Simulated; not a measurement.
# Collinear magnetic orders of BaMn2Bi2

Aim: find out whether BaMn2Bi2 carries moments, and which collinear order costs least.

Method: PBE; plane-wave spin-polarised DFT, collinear, default PAW files, self-consistent single point.

In doubt: couplings from runs with rigid moments are approximate, which bears on exchange couplings and what follows from them.

### 1. Starting point

Symmetry: I4/mmm, No. 139, tetragonal system. Conventional cell: a = 4.493 Å, b = 4.493 Å, c = 14.556 Å, α = 90.00°, β = 90.00°, γ = 90.00°. Ba has 8 Bi at 3.72 Å nearest. Nearest to Mn lie 4 Bi at 2.82 Å. Nearest to Bi lie 4 Mn at 2.82 Å and 4 Ba at 3.72 Å. Farther neighbours are not listed.

Coordinates:

```cif
data_structure
_symmetry_space_group_name_H-M 'P 1'
_symmetry_Int_Tables_number 1
_cell_length_a 7.9413
_cell_length_b 7.9413
_cell_length_c 7.9413
_cell_angle_alpha 147.138
_cell_angle_beta 147.138
_cell_angle_gamma 47.160
_cell_volume 146.90
loop_
_atom_site_label
_atom_site_type_symbol
_atom_site_fract_x
_atom_site_fract_y
_atom_site_fract_z
_atom_site_occupancy
Ba1 Ba 0.00000 0.00000 0.00000 1
Mn2 Mn 0.25000 0.75000 0.50000 1
Mn3 Mn 0.75000 0.25000 0.50000 1
Bi4 Bi 0.36679 0.36679 0.00000 1
Bi5 Bi 0.63321 0.63321 0.00000 1
```

### 2. Run 1 (ferro ++)

The first start has every moment pointing the same way.

The input, input.yaml:

```yaml
crystal:
  lattice:
    - [-2.2462852742, 2.2462852742, 7.2781801451]
    - [2.2462852742, -2.2462852742, 7.2781801451]
    - [2.2462852742, 2.2462852742, -7.2781801451]
  atoms:
    - { symbol: Ba, position: [0.0, 0.0, 0.0] }
    - { symbol: Mn, position: [0.25, 0.75, 0.5], spin: 3.5 }
    - { symbol: Mn, position: [0.75, 0.25, 0.5], spin: 3.5 }
    - { symbol: Bi, position: [0.366788, 0.366788, 0.0] }
    - { symbol: Bi, position: [0.633212, 0.633212, 0.0] }
magnetization:
  spin_polarized: true
kpoints:
  mp_grid: { grid: [12, 12, 12] }
hamiltonian:
  xc: pbe
scf:
  occupations: { method: fermi_dirac, width: 0.1 }
  lower_state_search: "off"
checkpoint:
  write: ground.run
  compress: false
  write_wavefunctions: false
  write_every: 100000
```

On the command line:

```sh
dft run input.yaml --threads 4 --pin off --max-ram 8192MiB --backend cpu --events-out ev --progress --plain --runs-dir out
```

Numbers of over 12 decimals in the logs are rounded to 6 here.

Output:

```text
basis.fft_grid_basis auto: the FFT boxes are laid along the combinations [[1, 0, 1], [0, 1, 1], [0, 0, 1]] of the cell's own vectors, 4.493, 4.493 and 7.941 Å long. The dense box has 32×32×54 points. Along the cell's own vectors, as sized, it would have 54×54×54, 2.85 times as many. Of the 16 symmetry operations that the crystal satisfies within crystal.symmetry.tolerance (time reversal apart; of a slab, those that k [...]
Engine: dft, aarch64-unknown-linux-gnu
Pseudopotentials: kind: paw
Pseudopotential: Ba, paw, valence charge 10, recommended cutoff 420 eV (normal), Ba.paw
Pseudopotential: Mn, paw, valence charge 15, recommended cutoff 420 eV (normal), Mn.paw
Pseudopotential: Bi, paw, valence charge 15, recommended cutoff 420 eV (normal), Bi.paw
Functional definition: PBE
  parameter kappa = 0.804
  parameter beta = 0.066725
  exchange = pbe_x(kappa = kappa, mu = beta*pi^2/3)
  correlation = pbe_c(beta = beta)
Crystal: 5 atoms, lattice volume = 146.897 Å³
Basis set: ecut = 420 eV, 2873 PW (Γ), FFT grids on a1+a3, a2+a3, a3
Bands: 47, of which v1, the nominal top of the filled ones, is band 35 counted from 1 (34 counted from 0)
Symmetry: 16 space group operations
Space group: I4/mmm (ITA 139), of the structure as read, at distance tolerance 5.3e-5 Å
Magnetic group: BNS 139.531 (UNI 1191), of the structure as read, at distance tolerance 5.3e-5 Å
k-points: 163 of 1728
Non-local potential: Ba, projectors of the file, l = 0: 3, l = 1: 2, l = 2: 2, l = 3: 2
Non-local potential: Mn, projectors of the file, l = 0: 3, l = 1: 2, l = 2: 3, l = 3: 1
Non-local potential: Bi, projectors of the file, l = 0: 2, l = 1: 2, l = 2: 2, l = 3: 2
PAW form: soft (Blöchl's): semilocal exchange-correlation on the pseudo side does not see the compensation charge
PAW one-centre angular grid: Ba, 194 points (default); XC on 64 Gauss nodes
PAW one-centre angular grid: Mn, 590 points (default); XC on 64 Gauss nodes
PAW one-centre angular grid: Bi, 590 points (default); XC on 64 Gauss nodes
Initial density: superposition of atomic densities (chi_scale 0.1, normalization cell, long waves kept (reshape's long-wave potential 0.02 eV rms))
Starting moments: Σ|m| = 7 μB on 2 of 5 sites
Initial wavefunctions: pseudopotential atomic-orbital guess
Functional: x = pbe(κ = 0.804, μ = 0.219515), c = pbe(β = 0.066725)
SCF iter   1: F=—  HF=-38543.441868 eV  |F-HF|=—  |Δ(HF+E_count)|=         —  Δρ=6.00e-2 (↑5.11e-2 ↓6.00e-2)  dr2=2.44e1  dr2_m=8.08e-2  M=5.860 μB ∫|m|=6.564 μB  β_m=0.30  ethr=3.10e-3  ⟨swp⟩=10.9  Hψ=76784  notcnv=0  defer=23
preconditioner: auto → Kerker (q_TF=auto, 2.411 Å⁻¹)  [metal: Δε(μ)=0.002 eV  Ē_g=13.286 eV  σ=0.100 eV  W_gap=0.00  n_scr=32 (ndim 8)  ℏωp=22.1 eV  f_vac=0.000  D(μ)=6.26/eV (n_scr^D=50)]
spin=Collinear: Kerker preconditioning applied to the charge; magnetization (m = ρ↑ − ρ↓) channel mixes plain (no charge-response kernel on spin).
SCF iter   2: F=—  HF=-38541.584902 eV  |F-HF|=—  |Δ(HF+E_count)|=    1.86e0  Δρ=3.74e-2 (↑1.45e-2 ↓3.74e-2)  dr2=5.34e0  dr2_m=3.55e-1  M=7.757 μB ∫|m|=8.157 μB  β_m=0.30  ethr=3.10e-3  ⟨swp⟩=3.8  Hψ=39006  notcnv=0  defer=426
Mixer restart at iter 2: flushing history
spin-set hold released at iteration 2 (the charge has settled, or the pull on large starting moments outlasts its swing): the magnetisation degrees of freedom join the quasi-Newton model from the next iteration; the mixer history was flushed
SCF iter   3: F=—  HF=-38541.091140 eV  |F-HF|=—  |Δ(HF+E_count)|=   4.94e-1  Δρ=1.89e-2 (↑1.89e-2 ↓1.17e-2)  dr2=1.09e0  dr2_m=2.11e-1  M=7.520 μB ∫|m|=7.973 μB  β_m=0.33  ethr=3.10e-3  ⟨swp⟩=3.5  Hψ=27322  notcnv=0  defer=121
SCF iter   4: F=—  HF=-38540.965948 eV  |F-HF|=—  |Δ(HF+E_count)|=   1.25e-1  Δρ=1.46e-2 (↑1.19e-2 ↓1.46e-2)  dr2=6.35e-1  dr2_m=1.85e-1  M=7.795 μB ∫|m|=8.222 μB  β_m=0.28  ethr=1.56e-3  ⟨swp⟩=2.7  Hψ=19037  notcnv=0  defer=124
SCF iter   5: F=—  HF=-38540.899256 eV  |F-HF|=—  |Δ(HF+E_count)|=   6.67e-2  Δρ=8.56e-3 (↑6.76e-3 ↓8.56e-3)  dr2=2.42e-1  dr2_m=6.34e-2  M=8.009 μB ∫|m|=8.431 μB  β_m=0.58  ethr=9.07e-4  ⟨swp⟩=3.4  Hψ=22945  notcnv=0  defer=179
SCF iter   6: F=—  HF=-38540.870029 eV  |F-HF|=—  |Δ(HF+E_count)|=   2.92e-2  Δρ=1.34e-3 (↑1.34e-3 ↓1.23e-3)  dr2=3.40e-2  dr2_m=1.48e-4  M=8.252 μB ∫|m|=8.668 μB  β_m=0.62  ethr=3.46e-4  ⟨swp⟩=3.8  Hψ=30303  notcnv=0  defer=188
SCF iter   7: F=—  HF=-38540.867528 eV  |F-HF|=—  |Δ(HF+E_count)|=   2.50e-3  Δρ=6.00e-4 (↑6.00e-4 ↓5.80e-4)  dr2=3.12e-3  dr2_m=2.89e-4  M=8.197 μB ∫|m|=8.619 μB  β_m=0.81  ethr=4.86e-5  ⟨swp⟩=1.8  Hψ=17421  notcnv=0  defer=188
SCF iter   8: F=—  HF=-38540.867403 eV  |F-HF|=—  |Δ(HF+E_count)|=   1.25e-4  Δρ=2.38e-4 (↑1.64e-4 ↓2.38e-4)  dr2=1.99e-4  dr2_m=3.30e-5  M=8.169 μB ∫|m|=8.593 μB  β_m=0.90  ethr=4.46e-6  ⟨swp⟩=2.0  Hψ=20398  notcnv=0  defer=187
SCF iter   9: F=—  HF=-38540.867432 eV  |F-HF|=—  |Δ(HF+E_count)|=   2.90e-5  Δρ=1.19e-4 (↑9.58e-5 ↓1.19e-4)  dr2=5.65e-5  dr2_m=6.09e-7  M=8.169 μB ∫|m|=8.592 μB  β_m=0.95  ethr=2.85e-7  ⟨swp⟩=2.0  Hψ=25797  notcnv=0  defer=187
SCF iter  10: F=—  HF=-38540.867432 eV  |F-HF|=—  |Δ(HF+E_count)|=   1.18e-7  Δρ=4.92e-5 (↑4.92e-5 ↓3.98e-5)  dr2=1.55e-5  dr2_m=1.65e-7  M=8.167 μB ∫|m|=8.590 μB  β_m=0.98  ethr=8.06e-8  ⟨swp⟩=2.2  Hψ=23263  notcnv=0  defer=185
SCF iter  11: F=—  HF=-38540.867432 eV  |F-HF|=—  |Δ(HF+E_count)|=   2.84e-7  Δρ=2.62e-5 (↑2.02e-5 ↓2.62e-5)  dr2=5.10e-6  dr2_m=2.98e-8  M=8.168 μB ∫|m|=8.591 μB  β_m=0.99  ethr=2.21e-8  ⟨swp⟩=1.3  Hψ=15375  notcnv=0  defer=184
SCF iter  12: F=—  HF=-38540.867431 eV  |F-HF|=—  |Δ(HF+E_count)|=   3.55e-7  Δρ=4.38e-6 (↑2.86e-6 ↓4.38e-6)  dr2=1.03e-7  dr2_m=4.15e-9  M=8.169 μB ∫|m|=8.591 μB  β_m=0.93  ethr=7.28e-9  ⟨swp⟩=2.0  Hψ=23386  notcnv=0  defer=184
iter 13 met the thresholds in force, and the SCF goes on: an eigenvalue changes by 0.84 meV, over its tolerance of 0.50 meV (output.eigenvalues, Limitations)
SCF iter  13: F=-38540.867431 eV  HF=-38540.867431 eV  |F-HF|=3.72e-8  |Δ(HF+E_count)|=   4.14e-9  Δρ=3.31e-6 (↑1.52e-6 ↓3.31e-6)  dr2=5.29e-8  dr2_m=2.01e-9  M=8.169 μB ∫|m|=8.591 μB  β_m=0.96  ethr=1.43e-10  ⟨swp⟩=10.4  Hψ=59178  notcnv=0
SCF iter  14: F=-38540.867431 eV  HF=-38540.867431 eV  |F-HF|=1.16e-9  |Δ(HF+E_count)|=   1.75e-9  Δρ=6.75e-7 (↑4.76e-7 ↓6.75e-7)  dr2=2.43e-9  dr2_m=4.13e-11  M=8.169 μB ∫|m|=8.591 μB  ethr=7.56e-11  ⟨swp⟩=1.4  Hψ=35809  notcnv=0
SCF 1 converged in 14 iterations: F = -38540.867431 eV  dr2 = 2.43e-9
  greatest PAW one-centre occupation: 1.003 electrons in one spin orbital (limit 2), on the Mn atom at site 2 (counted from 0), in its partial waves of l = 1
SCF converged after 14 iterations
an eigenvalue changed by more than its tolerance at an iteration that met the thresholds in force, so the SCF went on 1 time: the last check found none over its tolerance
Magnetization: 8.1686 μB (39.0843 up, 30.9157 down)
Absolute magnetization: 8.6004 μB (∫|ρ↑−ρ↓|, with the PAW one-centre terms)
Spin contamination: 0.2909 ħ² per cell (⟨S²⟩ above its minimum at these occupations)
Per-site moments (μB) at R_I (Å): [(0.049168, 1.535234), (3.871907, 1.162037), (3.871907, 1.162037), (-0.051235, 1.162037), (-0.051235, 1.162037)]
Free energy (F): -38540.867431 eV
Harris-Foulkes:  -38540.867431 eV  (|F-HF|=1.16e-9)
Internal energy: -38540.715833 eV  (E = F + TS)
E sigma→0 (E₀):  -38540.791632 eV
Entropy (-TS):   -0.151598 eV (-30.320 meV/atom)
Fermi energy:    10.368720 eV
--- Per-component energies (eV) ---
  E_band       = -849.665855
  E_kinetic    = 1377.500258
  E_local      = -9550.550549  (includes V_loc(G=0)·N_el)
  E_nonlocal   = 1674.663274
  E_hartree    = 3790.951799
  E_xc         = -691.866779
  E_vxc        = -707.480965  (∫ρ·V_xc dr)
  E_paw        = -29166.066091  (= ΣΔE_a)
  E_vpaw       = -1225.704277  (= ΣTr[D̂ρ^β])
  E_aug_tail   = -0.000896  (compensation charges beyond the density's cutoff)
  E_ewald      = -5975.346849
  E_smearing   = -0.151598  (= −TS)
  E_closure    = 0.000000  (closes the sum)
  Σ components = -38540.867431   (vs F -38540.867431, Δ=0.00e0)
```

The job ended after 59 s (4 threads of Arm Neoverse V1, shared host; peak memory 1.5 GiB; 3.8 min of CPU time).

Site moment by atom:

| atom | site moment (μB) |
| --- | --- |
| Ba1 | 0.05 |
| Mn2 | 3.87 |
| Mn3 | 3.87 |
| Bi4 | -0.05 |
| Bi5 | -0.05 |

The run ends ferromagnetic, with moments up to 3.87 μB.

### 3. Start 2: antiferro +−

Opposed moments come next; the k mesh has the same density, so that energies compare.

input.yaml, as its differences from that of step 2:

```diff
@@ -8,3 +8,3 @@
     - { symbol: Mn, position: [0.25, 0.75, 0.5], spin: 3.5 }
-    - { symbol: Mn, position: [0.75, 0.25, 0.5], spin: 3.5 }
+    - { symbol: Mn, position: [0.75, 0.25, 0.5], spin: -3.5 }
     - { symbol: Bi, position: [0.366788, 0.366788, 0.0] }
```

Output:

```text
[...]
Crystal: 5 atoms, lattice volume = 146.897 Å³
Basis set: ecut = 420 eV, 2873 PW (Γ), FFT grids on a1+a3, a2+a3, a3
Bands: 47, of which v1, the nominal top of the filled ones, is band 35 counted from 1 (34 counted from 0)
Symmetry: 8 space group operations
[...]
k-points: 163 of 1728 (time reversal used)
[...]
Starting moments: Σ|m| = 7 μB on 2 of 5 sites
Starting magnetic order: antiferromagnet; an inversion exchanges its spin sublattices: spin-degenerate at every k-point
[...]
SCF iter   1: F=—  HF=-38543.561090 eV  |F-HF|=—  |Δ(HF+E_count)|=         —  Δρ=5.31e-2 (↑5.31e-2 ↓5.31e-2)  dr2=2.23e1  dr2_m=3.44e-2  M=0.000 μB ∫|m|=6.687 μB  β_m=0.30  ethr=3.10e-3  ⟨swp⟩=10.6  Hψ=77232  notcnv=0  defer=120
[...]
SCF iter  15: F=-38541.358503 eV  HF=-38541.358503 eV  |F-HF|=1.87e-9  |Δ(HF+E_count)|=   9.15e-9  Δρ=7.55e-7 (↑7.55e-7 ↓4.86e-7)  dr2=2.21e-9  dr2_m=7.03e-11  M=-0.000 μB ∫|m|=8.599 μB  ethr=1.37e-10  ⟨swp⟩=1.7  Hψ=34461  notcnv=0
SCF 1 converged in 15 iterations: F = -38541.358503 eV  dr2 = 2.21e-9
[...]
SCF converged after 15 iterations
[...]
Magnetization: -0.0000 μB (35.0000 up, 35.0000 down)
Absolute magnetization: 8.6039 μB (∫|ρ↑−ρ↓|, with the PAW one-centre terms)
[...]
Per-site moments (μB) at R_I (Å): [(2.801160372079262e-7, 1.535234), (3.901557, 1.162037), (-3.901560, 1.162037), (4.333230970290949e-7, 1.162037), (4.3332309640139533e-7, 1.162037)]
Free energy (F): -38541.358503 eV
[...]
Internal energy: -38541.331204 eV  (E = F + TS)
E sigma→0 (E₀):  -38541.344854 eV
Entropy (-TS):   -0.027299 eV (-5.460 meV/atom)
Fermi energy:    10.425518 eV
[...]
```

Wall time 96 s (4 threads); peak memory 1.6 GiB.

Site moment by atom:

| atom | site moment (μB) |
| --- | --- |
| Ba1 | 0.00 |
| Mn2 | 3.90 |
| Mn3 | -3.90 |
| Bi4 | 0.00 |
| Bi5 | 0.00 |

The run ends antiferromagnetic, with moments up to 3.90 μB, 98.2 meV an atom below the first run in free energy.

### 4. Start 3: antiferro q=(0,0,1/2) +−+−

Wavevectors q are in fractions of the reciprocal vectors of the first cell as typed.

The cell is doubled to 10 atoms to hold this order.

input.yaml, the sections that differ from step 3:

```yaml
crystal:
  lattice:
    - [-2.2462852742, 2.2462852742, 7.2781801451]
    - [2.2462852742, -2.2462852742, 7.2781801451]
    - [4.4925705484, 4.4925705484, -14.5563602902]
  atoms:
    - { symbol: Ba, position: [0.0, 0.0, 0.0] }
    - { symbol: Ba, position: [0.0, 0.0, 0.5] }
    - { symbol: Mn, position: [0.25, 0.75, 0.25], spin: 3.5 }
    - { symbol: Mn, position: [0.25, 0.75, 0.75], spin: -3.5 }
    - { symbol: Mn, position: [0.75, 0.25, 0.25], spin: 3.5 }
    - { symbol: Mn, position: [0.75, 0.25, 0.75], spin: -3.5 }
    - { symbol: Bi, position: [0.366788, 0.366788, 0.0] }
    - { symbol: Bi, position: [0.366788, 0.366788, 0.5] }
    - { symbol: Bi, position: [0.633212, 0.633212, 0.0] }
    - { symbol: Bi, position: [0.633212, 0.633212, 0.5] }
kpoints:
  mp_grid: { grid: [12, 12, 6] }
# magnetization, hamiltonian, scf, checkpoint: as in step 3
```

Output:

```text
[...]
Crystal: 10 atoms, lattice volume = 293.794 Å³
Basis set: ecut = 420 eV, 5719 PW (Γ)
Bands: 93, of which v1, the nominal top of the filled ones, is band 70 counted from 1 (69 counted from 0)
[... 1 set-up line as in the run before ...]
[...]
k-points: 154 of 864
[...]
Starting moments: Σ|m| = 14 μB on 4 of 10 sites
[...]
Free energy (F): -77082.308788 eV
[...]
Internal energy: -77082.207335 eV  (E = F + TS)
E sigma→0 (E₀):  -77082.258062 eV
Entropy (-TS):   -0.101453 eV (-10.145 meV/atom)
Fermi energy:    10.366305 eV
[...]
[key lines of the parts left out:]
SCF converged after 13 iterations
Magnetization: 0.0000 μB (70.0000 up, 70.0000 down)
```

Wall time 99 s (4 threads); peak memory 4.3 GiB; 6.6 min of CPU time.

Site moment by atom:

| atom | site moment (μB) |
| --- | --- |
| Ba1 | 0.00 |
| Ba2 | 0.00 |
| Mn3 | 3.89 |
| Mn4 | -3.89 |
| Mn5 | 3.89 |
| Mn6 | -3.89 |
| Bi7 | 0.00 |
| Bi8 | 0.00 |
| Bi9 | 0.00 |
| Bi10 | 0.00 |

The run ends antiferromagnetic, with moments up to 3.89 μB, 57.4 meV an atom below the first run in free energy.

### 5. Run 4 (antiferro q=(0,1/2,0) +−+−)

The density is converged from the given moments; the state reached depends on that start.

This order needs a doubled cell of 10 atoms.

This run holds the same structure in another cell (b 7.941 → 15.883 Å, c 15.883 → 7.941 Å).

input.yaml, the sections that differ from step 4:

```yaml
crystal:
  lattice:
    - [-2.2462852742, 2.2462852742, 7.2781801451]
    - [4.4925705484, -4.4925705484, 14.5563602902]
    - [2.2462852742, 2.2462852742, -7.2781801451]
  atoms:
    - { symbol: Ba, position: [0.0, 0.0, 0.0] }
    - { symbol: Ba, position: [0.0, 0.5, 0.0] }
    - { symbol: Mn, position: [0.25, 0.375, 0.5], spin: 3.5 }
    - { symbol: Mn, position: [0.25, 0.875, 0.5], spin: -3.5 }
    - { symbol: Mn, position: [0.75, 0.125, 0.5], spin: 3.5 }
    - { symbol: Mn, position: [0.75, 0.625, 0.5], spin: -3.5 }
    - { symbol: Bi, position: [0.366788, 0.183394, 0.0] }
    - { symbol: Bi, position: [0.366788, 0.683394, 0.0] }
    - { symbol: Bi, position: [0.633212, 0.316606, 0.0] }
    - { symbol: Bi, position: [0.633212, 0.816606, 0.0] }
kpoints:
  mp_grid: { grid: [12, 6, 12] }
# magnetization, hamiltonian, scf, checkpoint: as in step 4
```

Output:

```text
[...]
Crystal: 10 atoms, lattice volume = 293.794 Å³
Basis set: ecut = 420 eV, 5729 PW (Γ), FFT grids on a1+a3, a2+2a3, a3
Bands: 93, of which v1, the nominal top of the filled ones, is band 70 counted from 1 (69 counted from 0)
Symmetry: 4 space group operations
[...]
k-points: 242 of 864
[...]
Starting moments: Σ|m| = 14 μB on 4 of 10 sites
[...]
Free energy (F): -77082.230864 eV
[...]
Internal energy: -77082.056361 eV  (E = F + TS)
E sigma→0 (E₀):  -77082.143612 eV
Entropy (-TS):   -0.174502 eV (-17.450 meV/atom)
Fermi energy:    10.396482 eV
[...]
[key lines of the parts left out:]
SCF converged after 14 iterations
Magnetization: 0.0000 μB (70.0000 up, 70.0000 down)
```

Run time: 2.8 min. Hardware: 4 threads; peak memory 6.1 GiB; 11 min of CPU time.

The run ends antiferromagnetic, with moments up to 3.89 μB, 49.6 meV an atom below the first run in free energy.

### 6. The states side by side

Lowest of the starts tried; no proof of the ground state. Ranking, by row:

| typed order | final state | order kept | energy over the lowest (meV an atom) | energy (meV a magnetic atom) | largest moment (μB) | net moment (μB a cell) | atoms |
| --- | --- | --- | --- | --- | --- | --- | --- |
| antiferro +- | antiferromagnetic | yes | 0 | 0 | 3.902 | 0 | 5 |
| antiferro q=(0,0,1/2) +-+- | antiferromagnetic | yes | 40.82 | 102.1 | 3.893 | 0 | 10 |
| antiferro q=(0,1/2,0) +-+- | antiferromagnetic | yes | 48.61 | 121.5 | 3.886 | 0 | 10 |
| ferro ++ | ferromagnetic | yes | 98.21 | 245.5 | 3.872 | 8.169 | 5 |

### 7. Check by the couplings

Couplings from a run on the lowest state (rigid moments), the nearest shells, then any above a tenth of the largest J:

| pair | distance (Å) | mean J (meV) | range within the shell (meV) |
| --- | --- | --- | --- |
| Mn–Mn | 3.18 | -36.7 | 0 |
| Mn–Mn | 4.49 | -9.50 | 0 |
| Mn–Mn | 6.35 | 0.498 | 0 |
| Mn–Mn | 7.10 | 0.830 | 0 |
| Mn–Mn | 7.28 | -3.41 | 0 |
| Mn–Mn | 7.94 | 0.107 | 0 |
| Mn–Mn | 8.55 | 0.0136 | 0.55 |
| Mn–Mn | 8.99 | 0.391 | 0 |

With E = −Σ J e·e over ordered pairs, summed pair by pair out to 11.56 Å, the orders cost (meV a magnetic atom):

| typed order | self-consistent | from the couplings |
| --- | --- | --- |
| antiferro +- | 0.0 | 0.0 |
| antiferro q=(0,0,1/2) +-+- | 102.1 | 76.3 |
| antiferro q=(0,1/2,0) +-+- | 121.5 | 114.4 |
| ferro ++ | 245.5 | 289.6 |

### 8. Summary of results

```
lowest state found                : antiferromagnetic (typed antiferro +−)
largest site moment in that state : 3.90 μB
net moment a cell in that state   : 0 μB
next state                        : antiferromagnetic, 102 meV a magnetic atom higher
```

Of the runs that finished, the antiferromagnetic state from the start «antiferro +−» lies lowest, with moments up to 3.90 μB, 102 meV a magnetic atom below the next, another antiferromagnetic state. The moments on Mn change by no more than 1 % between the orders, so they keep their size. The couplings rank the orders as the self-consistent runs do; the largest miss is 44.1 meV, on an order at 246 meV.

**Limits.** Only free energies at a smearing of 0.1 eV are compared; with states at the Fermi level the differences shift at zero width. Only 4 distinct end states were reached, which is no proof of the ground state: further patterns and wavevectors are not in the ranking. The cell is a computed entry of a database, at its computed volume; whether it is the phase that this substance takes at low temperature was not checked, so the results belong to this structure alone. The program's own search for lower states was off in the run that this rests on.

[Logs and program files are shortened in this print: banners, set-up blocks, solver, clock and traceback lines can be left out without a mark of their own.]

[Logs are printed without paths, hosts, clocks, repeated set-up lines and the standing remarks that a program may print on its own settings, such as how far it seeks lower states.]

[Hosts, paths, dates, database ids (printed as entryN), source tags and the programs' standing remarks are cut or masked in the printed files.]

[Where a cell is said to come from a database of computed structures, the database is the Materials Project.]
